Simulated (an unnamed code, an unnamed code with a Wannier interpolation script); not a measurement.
# Settings in Wannier-interpolated G0W0: GaBO3 (R-3c), part 2 of 2

Aim: vary the Wannier model and the GW settings for GaBO3 (R-3c) and see what the interpolated bands lose.

unnamed code; maximally localised Wannier functions, LDA, plane waves, PAW. Known limits of the many-body steps: not at the basis limit; no spin-orbit coupling; coarse k mesh.

So far. Step 3 (Wannier model on 4×4×4): Near the gap the model misses directly solved bands by 2.0 meV r.m.s. and by 10 meV at most in the window tested. This tests the starting bands, not the corrections carried with them.

## (5) G0W0: 4×4×4 mesh, 320 empty bands, screening to 140 eV

Now the one-shot GW correction: screening in the RPA, then the self-energy of the levels asked for.

This step: G0W0 on LDA, plane waves, PAW.

The input, input.yaml:

```yaml
crystal:
  lattice:
    - [2.28295, 1.318061797, 4.7254666667]
    - [-2.28295, 1.318061797, 4.7254666667]
    - [0.0, -2.6361235941, 4.7254666667]
  atoms:
    - { symbol: Ga, position: [0.0, 0.0, 0.0] }
    - { symbol: Ga, position: [0.5, 0.5, 0.5] }
    - { symbol: B, position: [0.25, 0.25, 0.25] }
    - { symbol: B, position: [0.75, 0.75, 0.75] }
    - { symbol: O, position: [0.55201, 0.25, 0.94799] }
    - { symbol: O, position: [0.94799, 0.55201, 0.25] }
    - { symbol: O, position: [0.25, 0.94799, 0.55201] }
    - { symbol: O, position: [0.44799, 0.75, 0.05201] }
    - { symbol: O, position: [0.05201, 0.44799, 0.75] }
    - { symbol: O, position: [0.75, 0.05201, 0.44799] }
kpoints:
  mp_grid: { grid: [4, 4, 4] }
hamiltonian:
  xc: lda
scf:
  occupations: { method: fixed }
gw:
  n_empty_bands: 320
  ecut_chi: 140.0
  qp_bands: [v18, c3]
  screening: { model: contour_deformation }
```

Run with:

```
$ dft run input.yaml --threads 4 --pin off --max-ram 18432MiB --backend cpu --events-out ev --progress --plain --runs-dir out
```

Numbers of over 12 decimals in the logs are rounded to 6 here.

Output:

```text
[...]
Crystal: 10 atoms, lattice volume = 85.316 Å³
Basis set: ecut = 420 eV, 1659 PW (Γ)
Bands: 44, of which v1, the nominal top of the filled ones, is band 34 counted from 1 (33 counted from 0)
Symmetry: 12 space group operations
[...]
k-points: 13 of 64
[...]
0    24      3.7271   -24.1851     4.9714   -18.0220  0.7554     2.5052     2.5354  root
[...]
12    34      6.9238   -27.1483     4.7358   -21.4213  0.7821     5.9224     5.9325  root
    12    35     12.6519    -9.8083    -4.6483   -15.9905  0.8336    14.2018    14.1857  root
    12    36     12.6519    -9.8083    -4.6483   -15.9905  0.8336    14.2018    14.1857  root
    12    37     15.4643   -11.1658    -4.8633   -17.6525  0.8078    17.1135    17.0877  root
[key lines of the parts left out:]
SCF converged after 7 iterations
Free energy (F): -11052.254093 eV
Fermi energy:    7.481562 eV
```

The job ended after 7.2 min (4 threads of Arm Neoverse V2, shared host; peak memory 0.97 GiB; 28 min of CPU time).

The G0W0 gap on the mesh is 6.607 eV.

## (6) G0W0: 2×2×2 mesh, 320 empty bands, screening to 140 eV

Changes to input.yaml since step 5:

```diff
@@ -17,3 +17,3 @@
 kpoints:
-  mp_grid: { grid: [4, 4, 4] }
+  mp_grid: { grid: [2, 2, 2] }
 hamiltonian:
```

Output:

```text
[...]
Crystal: 10 atoms, lattice volume = 85.316 Å³
Basis set: ecut = 420 eV, 1659 PW (Γ)
Bands: 44, of which v1, the nominal top of the filled ones, is band 34 counted from 1 (33 counted from 0)
Symmetry: 12 space group operations
[...]
k-points: 4 of 8
[...]
0    24      3.7360   -24.1937     5.0019   -18.0123  0.7519     2.5332     2.5564  root
[...]
3    34      6.9394   -27.2777     4.8671   -21.4210  0.7785     5.9388     5.9498  root
     3    35     12.6530    -9.6550    -4.8256   -15.9861  0.8275    14.1771    14.1584  root
     3    36     12.6530    -9.6550    -4.8256   -15.9861  0.8275    14.1771    14.1584  root
     3    37     15.4712   -11.0786    -4.9804   -17.6563  0.8033    17.0955    17.0685  root
[key lines of the parts left out:]
SCF converged after 7 iterations
Free energy (F): -11052.144047 eV
Fermi energy:    7.497648 eV
```

Elapsed: 24 s, on 4 threads; peak memory 0.9 GiB.

The G0W0 gap on the mesh is 6.596 eV.

## (7) G0W0: 4×4×4 mesh, 149 empty bands, screening to 84 eV, plasmon pole

Changes to input.yaml since step 6:

```diff
@@ -17,3 +17,3 @@
 kpoints:
-  mp_grid: { grid: [2, 2, 2] }
+  mp_grid: { grid: [4, 4, 4] }
 hamiltonian:
@@ -23,5 +23,5 @@
 gw:
-  n_empty_bands: 320
-  ecut_chi: 140.0
+  n_empty_bands: 149
+  ecut_chi: 84
   qp_bands: [v18, c3]
-  screening: { model: contour_deformation }
+  screening: { model: godby_needs }
```

Output:

```text
[...]
Crystal: 10 atoms, lattice volume = 85.316 Å³
Basis set: ecut = 420 eV, 1659 PW (Γ)
Bands: 44, of which v1, the nominal top of the filled ones, is band 34 counted from 1 (33 counted from 0)
Symmetry: 12 space group operations
[...]
k-points: 13 of 64
[...]
0    24      3.7271   -24.1851     4.9675   -18.0220  0.8025     2.5386     2.5315  root
[...]
12    34      6.9238   -27.1483     5.0069   -21.4213  0.8084     6.2017     6.2036  root
    12    35     12.6519    -9.8083    -4.3756   -15.9905  0.8493    14.4700    14.4584  root
    12    36     12.6519    -9.8083    -4.3756   -15.9905  0.8493    14.4700    14.4584  root
    12    37     15.4643   -11.1658    -4.5254   -17.6525  0.8369    17.4489    17.4255  root
[key lines of the parts left out:]
SCF converged after 7 iterations
Free energy (F): -11052.254093 eV
Fermi energy:    7.481562 eV
```

Run time: 2.7 min. Hardware: 4 threads; peak memory 0.52 GiB; 10 min of CPU time.

The G0W0 gap on the mesh is 6.536 eV.

## (8) Interpolated results

Times are wall times on 4 threads of Arm Neoverse V2, shared host, good to a factor of about two.

```tsv
GW mesh	empty bands	cutoff (eV)	frequency	gap on mesh (eV)	gap over zone (eV)	direct gap (eV)	valence width (eV)	GW time
4×4×4	320	140	contour deformation	6.607	6.607	6.607	8.027	7.2 min
2×2×2	320	140	contour deformation	6.596	6.607	6.607	8.021	24 s
4×4×4	149	84	plasmon pole	6.536	6.536	6.536	8.401	2.7 min
```

## (9) Results

- 4×4×4 mesh, 320 empty bands, screening to 140 eV: 6.61 eV
- 2×2×2 mesh, 320 empty bands, screening to 140 eV: 6.61 eV
- 4×4×4 mesh, 149 empty bands, screening to 84 eV, plasmon pole: 6.54 eV

In words: The largest change, −0.07 eV in the gap over the zone, comes with 4×4×4 mesh, 149 empty bands, screening to 84 eV, plasmon pole. The first run is a reference, not a converged one, and where a row moves several settings no single cause can be named. Rows on another GW mesh add that mesh's corrections to the bands of the one model. Coarser Wannier mesh (4×4×4): the miss near the gap goes from under 1 (the model on 8×8×8) to 2 meV and the total spread from 44.5 to 41.0 Å². With 2×2×2 mesh, 320 empty bands, screening to 140 eV the gap over the zone moves by −0.0004 eV and that on the mesh by −0.01 eV. With 4×4×4 mesh, 149 empty bands, screening to 84 eV, plasmon pole the gap over the zone moves by −0.07 eV and that on the mesh by −0.07 eV. Gaps over the zone and on the mesh differ where an edge lies off the mesh, or where a GW run starts from another density: the starting gap over the zone is 4.270 eV, on the GW meshes it is 4.270 eV and 4.259 eV. The many-body steps are scalar-relativistic: spin-orbit coupling is not in them.

[Paths, hosts, dates, memory and timing lines, banners, echoed tables and standing remarks are left out of the program output.]

[Logs are printed without paths, hosts, clocks, repeated set-up lines and the standing remarks that a program may print on its own settings, such as how far it seeks lower states.]

[Runs of the session that timed out or met a known fault of the program may be left out.]

[Hosts, paths, dates, database ids (printed as entryN), source tags and the programs' standing remarks are cut or masked in the printed files.]
